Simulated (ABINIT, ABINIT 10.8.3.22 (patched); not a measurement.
# TaAgO3 (Pm-3m): G0W0 with ABINIT, start to end

How does a plane-wave GW calculation on TaAgO3 (Pm-3m) run from the first input to the gap?

Calculated with ABINIT 10.8.3.22 (patched build); PBEsol and many-body steps on it, plane waves.

Report form: the programs' logs are mostly left out.

## Step 1: Starting point

Symmetry: Pm-3m, No. 221, cubic system. Conventional cell: a = 3.999 Å, b = 3.999 Å, c = 3.999 Å, α = 90.00°, β = 90.00°, γ = 90.00°. Nearest to Ta lie 6 O at 2.00 Å. Nearest to Ag lie 12 O at 2.83 Å. Nearest to O lie 2 Ta at 2.00 Å. Farther neighbours and most contacts between anions are not listed.

The cell and positions are those that the Materials Project relaxed with its own functionals (PBE, PBE+U or r2SCAN), kept fixed. Spin-orbit coupling is left out unless a step names it.

## Step 2: Ground state

This step: ABINIT 10.8.3.22 (patched build); DFT, PBEsol, plane waves, norm-conserving pseudopotentials.

The ground-state density comes first.

run.abi reads:

```
acell 3*1.0 Angstrom
rprim 
  3.999370000000 0.000000000000 0.000000000000
  0.000000000000 3.999370000000 0.000000000000
  0.000000000000 0.000000000000 3.999370000000
ntypat 3
znucl 73 47 8
natom 5
typat 1 2 3 3 3
xred 
  0.000000000000 0.000000000000 0.000000000000
  0.500000000000 0.500000000000 0.500000000000
  0.000000000000 0.000000000000 0.500000000000
  0.000000000000 0.500000000000 0.000000000000
  0.500000000000 0.000000000000 0.000000000000
pp_dirpath "pseudos"
pseudos "Ta.upf, Ag.upf, O.upf"
ecut 37
ngkpt 6 6 6
nshiftk 1
shiftk 0 0 0
kptopt 1
chksymbreak 0
nband 31
occopt 1
tolvrs 1e-10
nstep 60
prtwf 0
optforces 0
optstress 0
indata_prefix "in"
outdata_prefix "out"
tmpdata_prefix "tmp"
```

Started as:

```
$ abinit run.abi > log
```

Elapsed: 2.4 min, on 1 MPI rank of Arm Neoverse V1, shared host; peak memory 0.12 GiB.

This step gave:

```yaml
total_energy: -7334.9752 eV
gap: 1.588 eV
k_of_the_valence_top: 0.5, 0.5, 0
k_of_the_conduction_bottom: 0, 0, 0
least_direct_gap: 2.171 eV
```

The gap is indirect, with the least direct gap 0.58 eV higher.

## Step 3: Bands along the symmetry lines

The cheap functional maps the bands first; the places of the edges decide which points the dearer methods must see.

run.abi reads:

```
acell 3*1.0 Angstrom
rprim 
  3.999370000000 0.000000000000 0.000000000000
  0.000000000000 3.999370000000 0.000000000000
  0.000000000000 0.000000000000 3.999370000000
ntypat 3
znucl 73 47 8
natom 5
typat 1 2 3 3 3
xred 
  0.000000000000 0.000000000000 0.000000000000
  0.500000000000 0.500000000000 0.500000000000
  0.000000000000 0.000000000000 0.500000000000
  0.000000000000 0.500000000000 0.000000000000
  0.500000000000 0.000000000000 0.000000000000
pp_dirpath "pseudos"
pseudos "Ta.upf, Ag.upf, O.upf"
ecut 37
iscf -2
irdden 1
kptopt 0
nkpt 50
kpt 
  0.00000000 0.00000000 0.00000000
  0.00000000 0.06250000 0.00000000
  0.00000000 0.12500000 0.00000000
  0.00000000 0.18750000 0.00000000
  0.00000000 0.25000000 0.00000000
  0.00000000 0.31250000 0.00000000
  0.00000000 0.37500000 0.00000000
  0.00000000 0.43750000 0.00000000
  0.00000000 0.50000000 0.00000000
  0.06250000 0.50000000 0.00000000
  0.12500000 0.50000000 0.00000000
  0.18750000 0.50000000 0.00000000
  0.25000000 0.50000000 0.00000000
  0.31250000 0.50000000 0.00000000
  0.37500000 0.50000000 0.00000000
  0.43750000 0.50000000 0.00000000
  0.50000000 0.50000000 0.00000000
  0.43750000 0.43750000 0.00000000
  0.37500000 0.37500000 0.00000000
  0.31250000 0.31250000 0.00000000
  0.25000000 0.25000000 0.00000000
  0.18750000 0.18750000 0.00000000
  0.12500000 0.12500000 0.00000000
  0.06250000 0.06250000 0.00000000
  0.00000000 0.00000000 0.00000000
  0.06250000 0.06250000 0.06250000
  0.12500000 0.12500000 0.12500000
  0.18750000 0.18750000 0.18750000
  0.25000000 0.25000000 0.25000000
  0.31250000 0.31250000 0.31250000
  0.37500000 0.37500000 0.37500000
  0.43750000 0.43750000 0.43750000
  0.50000000 0.50000000 0.50000000
  0.43750000 0.50000000 0.43750000
  0.37500000 0.50000000 0.37500000
  0.31250000 0.50000000 0.31250000
  0.25000000 0.50000000 0.25000000
  0.18750000 0.50000000 0.18750000
  0.12500000 0.50000000 0.12500000
  0.06250000 0.50000000 0.06250000
  0.00000000 0.50000000 0.00000000
  0.50000000 0.50000000 0.50000000
  0.50000000 0.50000000 0.43750000
  0.50000000 0.50000000 0.37500000
  0.50000000 0.50000000 0.31250000
  0.50000000 0.50000000 0.25000000
  0.50000000 0.50000000 0.18750000
  0.50000000 0.50000000 0.12500000
  0.50000000 0.50000000 0.06250000
  0.50000000 0.50000000 0.00000000
istwfk *1
nband 32
nbdbuf 2
tolwfr 1e-08
nstep 40
prtwf 0
prtvol 0
indata_prefix "in"
outdata_prefix "out"
tmpdata_prefix "tmp"
```

Started as:

```
$ abinit run.abi > log
```

Run time: 2.7 min. Hardware: 1 MPI rank; peak memory 0.18 GiB.

Numbers from this step:

- gap: 1.588 eV
- k of the valence top: 0.5, 0.5, 0
- k of the conduction bottom: 0, 0, 0
- least direct gap: 2.171 eV

The gap is 1.588 eV, as in the run before at this level.

Electronic bands along the path, in eV, zero at the top of the highest filled band:

```
    point  band 22  band 23  band 24  band 25  band 26  band 27  band 28  band 29
        Γ    -1.37    -1.12    -1.12    -1.12     1.59     2.16     2.16     2.16
  halfway    -1.43    -0.59    -0.58    -0.58     2.08     2.88     3.45     3.45
        X    -1.36    -0.24    -0.17    -0.17     2.00     4.63     4.63     4.83
  halfway    -0.97    -0.75    -0.45    -0.28     3.42     4.66     4.71     5.41
        M    -1.26    -0.56    -0.56     0.00     4.69     4.69     5.13     6.10
  halfway    -1.07    -0.70    -0.63    -0.54     3.38     3.44     3.49     4.54
        Γ    -1.37    -1.12    -1.12    -1.12     1.59     2.16     2.16     2.16
  halfway    -1.21    -0.88    -0.21    -0.21     3.41     4.33     4.33     4.75
        R    -1.26    -0.33    -0.33    -0.33     3.32     6.04     6.04     6.04
  halfway    -1.07    -0.41    -0.34    -0.25     4.15     4.46     5.20     5.32
        X    -1.36    -0.24    -0.17    -0.17     2.00     4.63     4.63     4.83
jump to R    -1.26    -0.33    -0.33    -0.33     3.32     6.04     6.04     6.04
  halfway    -1.25    -0.36    -0.36    -0.15     4.13     5.20     5.20     6.07
        M    -1.26    -0.56    -0.56     0.00     4.69     4.69     5.13     6.10
```

## Step 4: Empty states on the mesh, 2×2×2 mesh, 140 bands

The sums over transitions need many empty states on a uniform mesh; this step solves for them.

run.abi reads:

```
acell 3*1.0 Angstrom
rprim 
  3.999370000000 0.000000000000 0.000000000000
  0.000000000000 3.999370000000 0.000000000000
  0.000000000000 0.000000000000 3.999370000000
ntypat 3
znucl 73 47 8
natom 5
typat 1 2 3 3 3
xred 
  0.000000000000 0.000000000000 0.000000000000
  0.500000000000 0.500000000000 0.500000000000
  0.000000000000 0.000000000000 0.500000000000
  0.000000000000 0.500000000000 0.000000000000
  0.500000000000 0.000000000000 0.000000000000
pp_dirpath "pseudos"
pseudos "Ta.upf, Ag.upf, O.upf"
ecut 37
ngkpt 2 2 2
nshiftk 1
shiftk 0 0 0
kptopt 1
chksymbreak 0
iscf -2
irdden 1
istwfk *1
nband 140
nbdbuf 12
tolwfr 1e-09
nstep 60
prtvol 0
indata_prefix "in"
outdata_prefix "out"
tmpdata_prefix "tmp"
```

Started as:

```
$ abinit run.abi > log
```

Elapsed: 96 s, on 1 MPI rank; peak memory 0.11 GiB.

This step gave:

* gap: 1.588 eV
* k of the valence top: 0.5, 0.5, 0
* k of the conduction bottom: 0, 0, 0
* least direct gap: 2.171 eV
* k points computed: 4
* lowest point of the top converged band, above the valence top: 71.1657 eV

On this mesh the gap is 1.588 eV.

## Step 5: Screening, 2×2×2 mesh, 128 bands, screening to 176.9 eV

The RPA dielectric matrix is built and inverted for each q.

This step: RPA screening on PBEsol, plane waves, norm-conserving pseudopotentials.

Edit run.abi of step 4 so:

```diff
@@ -23,10 +23,11 @@
 chksymbreak 0
-iscf -2
-irdden 1
 istwfk *1
-nband 140
-nbdbuf 12
-tolwfr 1e-09
-nstep 60
-prtvol 0
+occopt 1
+irdwfk 1
+optdriver 3
+nband 128
+ecuteps 6.5
+inclvkb 2
+awtr 1
+symchi 1
 indata_prefix "in"
```

Started as:

```
$ abinit run.abi > log
```

Elapsed: 66 s, on 1 MPI rank; peak memory 0.36 GiB.

This step gave:

```yaml
eps_infinity_with_local_fields_on_this_mesh_along_the_program_s_q_direction: 11.66
the_same_without_local_fields: 12.26
plasma_frequency: 32.83 eV
plane_waves_in_the_screening_matrix: 341
```

Local fields lower ε∞ by 5 %. On a Γ-centred mesh this coarse the value itself is usually too large, while a short band sum pulls it down.

## Step 6: Self-energy, 2×2×2 mesh, 128 bands, screening to 176.9 eV

The self-energy is evaluated for the states that the input lists, and the levels follow from it, in one-shot runs by the linearised quasiparticle equation.

This step: G0W0 on PBEsol, plane waves, norm-conserving pseudopotentials.

Edit run.abi of step 5 so:

```diff
@@ -26,8 +26,19 @@
 irdwfk 1
-optdriver 3
+optdriver 4
 nband 128
+gwcalctyp 0
+ecutsigx 37
+symsigma 1
+nkptgw 3
+kptgw 
+  0.5000000000 0.5000000000 0.0000000000
+  0.0000000000 0.0000000000 0.0000000000
+  0.5000000000 0.0000000000 0.0000000000
+bdgw 
+  23 27
+  23 29
+  24 28
 ecuteps 6.5
-inclvkb 2
-awtr 1
-symchi 1
+irdscr 1
+ppmodel 1
 indata_prefix "in"
```

Started as:

```
$ abinit run.abi > log
```

The job ended after 68 s (1 MPI rank; peak memory 0.36 GiB).

Numbers from this step:

- G0W0 gap on the points computed: 2.147 eV
- starting gap on the mesh: 1.588 eV
- k of the valence top: 0.5, 0.5, 0
- k of the conduction bottom: 0, 0, 0
- Z at the valence top: 0.78
- Z at the conduction bottom: 0.834
- least direct G0W0 gap on the computed points: 3.334 eV

The gap on the mesh goes from 1.59 eV to 2.15 eV, a correction of +0.56 eV.

Limits: finite bands, cutoff and mesh; d shell near the gap, gap tends to lie low; no spin-orbit coupling; coarse k mesh. v1 is the top filled band, c1 the lowest empty one. The levels before and after the correction (eV, zero at the valence-band top of each column):

```
           conduction bottom  valence top
Kohn-Sham               1.59         0.00
     G0W0               2.15         0.00
```

```
                       level  energy (eV)
Kohn-Sham  (0.5 0.5 0) v3-v2       -0.556
Kohn-Sham     (0.5 0.5 0) v1        0.000
Kohn-Sham  (0.5 0.5 0) c1-c2        4.692
Kohn-Sham            Γ v3-v1       -1.121
Kohn-Sham               Γ c1        1.588
Kohn-Sham            Γ c2-c4        2.157
     G0W0  (0.5 0.5 0) v3-v2       -1.074
     G0W0     (0.5 0.5 0) v1        0.000
     G0W0  (0.5 0.5 0) c1-c2        6.054
     G0W0            Γ v3-v1       -1.187
     G0W0               Γ c1        2.147
     G0W0            Γ c2-c4        3.235
```

## Step 7: Where the time went

Times are wall times on 1 MPI rank of Arm Neoverse V1, shared host, good to a factor of about two.

```
                          step     time  share  memory (GiB)
                  ground state  2.4 min   27 %          0.12
bands along the symmetry lines  2.7 min   30 %          0.18
      empty states on the mesh     96 s   18 %          0.11
                     screening     66 s   12 %          0.36
                   self-energy     68 s   13 %          0.36
```

## Step 8: Outcome

| Quantity | Value |
| --- | --- |
| PBEsol gap | 1.59 eV, indirect |
| G0W0 gap on the mesh | 2.15 eV |
| GW settings | 2×2×2 mesh, 128 bands, screening to 176.9 eV, Godby-Needs plasmon pole |
| known limits | not at the basis limit; d shell near the gap, gap tends to lie low; no spin-orbit coupling; coarse k mesh |

G0W0 moves the gap on the mesh from 1.59 eV to 2.15 eV (+0.56 eV), with Z of 0.78 and 0.83 at the edges. Local fields lower the RPA ε∞ on this mesh from 12.26 to 11.66; a Γ-centred mesh this coarse tends to raise both, most where the direct gap is narrow, while a short band sum lowers them. Only 3 of the mesh's irreducible points were corrected, so a valley elsewhere could overtake. Bands and cutoff are finite, so the gap is not at the basis limit. The miss can reach some tenths of an eV and take either sign; the mesh is an error of its own. In the G0W0 run levels were corrected at 3 k points alone, so a gap called «on the mesh» is the least over those, and an edge elsewhere would be missed. The 2×2×2 mesh is coarse for this cell, which bears on the long-range parts of exchange and screening. This is the ideal cubic cell; many perovskites, halides above all, are cubic only on average, and local tilts or off-centring can widen the gap. A d shell, filled or nearly so, lies near the gap. One-shot GW converges very slowly in bands there, not always from below, and on a semilocal start the gap tends to come out low; starts rich in exact exchange can overshoot instead. The many-body steps are scalar-relativistic: spin-orbit coupling is not in them.

[Paths, hosts, dates, memory and timing lines, banners, echoed tables and standing remarks are left out of the program output.]

[Logs are printed without paths, hosts, clocks, repeated set-up lines and the standing remarks that a program may print on its own settings, such as how far it seeks lower states.]

[Runs of the session that timed out or met a known fault of the program may be left out.]

[Hosts, paths, dates, database ids (printed as entryN), source tags and the programs' standing remarks are cut or masked in the printed files.]

[G0W0 gaps are taken among the corrected bands and points alone; a level outside them can change the order at an edge.]

[Where the unnamed code stands beside ABINIT at settings called matched, ABINIT's density can come from a denser mesh and the files from another edition; pairs whose starting gaps differed by over 0.03 eV were left out, so agreement reads better than it is.]
